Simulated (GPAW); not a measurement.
Two runs for the O K edge of atom 3 in LiMnO2 (C2/m). Run A: GPAW, LDA + U (Mn 3.9 eV), full core hole (charged cell), 16-atom cell with 5.0 Å between holes, 3×3×3 k points, dipole transitions, Gaussian full width 0.9 eV up to 4 eV, rising linearly to 3.5 eV at 25 eV. Run B differs in one choice.

Energy from the lowest empty level; intensity scaled to a mean of 1 over the first 20 eV:

```
E (eV)     A     B
  -2.0  0.00  0.00
  -1.0  0.01  0.01
   0.0  0.77  0.91
   1.0  0.46  0.32
   2.0  0.99  0.72
   3.0  1.25  1.04
   4.0  0.15  0.57
   5.0  0.26  0.20
   6.0  1.04  0.64
   7.0  1.82  1.44
   8.0  1.95  1.80
   9.0  2.12  2.14
  10.0  2.31  2.24
  11.0  1.87  2.14
  12.0  1.13  1.53
  13.0  0.75  0.92
  14.0  0.64  0.69
  15.0  0.60  0.67
  16.0  0.50  0.63
  17.0  0.47  0.51
  18.0  0.50  0.48
  19.0  0.45  0.48
  20.0  0.37  0.41
  21.0  0.38  0.35
  22.0  0.46  0.37
  23.0  0.55  0.45
  24.0  0.62  0.53
  25.0  0.67  0.60
  26.0  0.77  0.68
  27.0  0.96  0.83
  28.0  1.21  1.06
  29.0  1.37  1.30
  30.0  1.37  1.44
  31.0  1.23  1.39
  32.0  1.04  1.22
```

What was changed?
a) the broadening
b) the plane-wave cutoff
c) the volume of the cell
d) the size of the supercell

(d): run B changes the supercell atoms from 16 to 8, and the k mesh follows the cell. Against the first run the r.m.s. difference is 19 %. The highest intensity below 16 eV goes from 10.1 eV (2.31) to 9.6 eV (2.25). Other settings could leave a like mark; this is the one that was changed.

Measured cost of the runs behind these results (GPAW, LDA+U, spin-polarised, LiMnO2, cutoff 500 eV), all on 2 MPI ranks of Arm Neoverse V2, shared host:

| run | atoms | k-mesh | spectrum's k-mesh | empty bands | core hole | wall time |
| --- | --- | --- | --- | --- | --- | --- |
| SCF | 8 | 3×5×5 | – | – | – | 54 s |
| core-level spectrum | 16 | 3×2×2 | 3×3×3 | 110 | FCH | 4.7 min |
| core-level spectrum (altered settings) | 8 | 4×4×2 | 6×6×3 | 57 | FCH | 2.7 min |

[Banner, clock and machine lines of the logs are left out without a mark of their own.]

[Logs are printed without paths, hosts, clocks, repeated set-up lines and the standing remarks that a program may print on its own settings, such as how far it seeks lower states.]

[Hosts, paths, dates, database ids (printed as entryN), source tags and the programs' standing remarks are cut or masked in the printed files.]

[Lists of maxima count a maximum above −3 eV only where it reaches 4 % of the highest in the window and stands out from its surroundings by 2 % of it (1.5 % where it reaches 55 %); shoulders and weaker maxima are passed over, and of the rest the first, up to two pre-edge ones and the few strongest are named.]
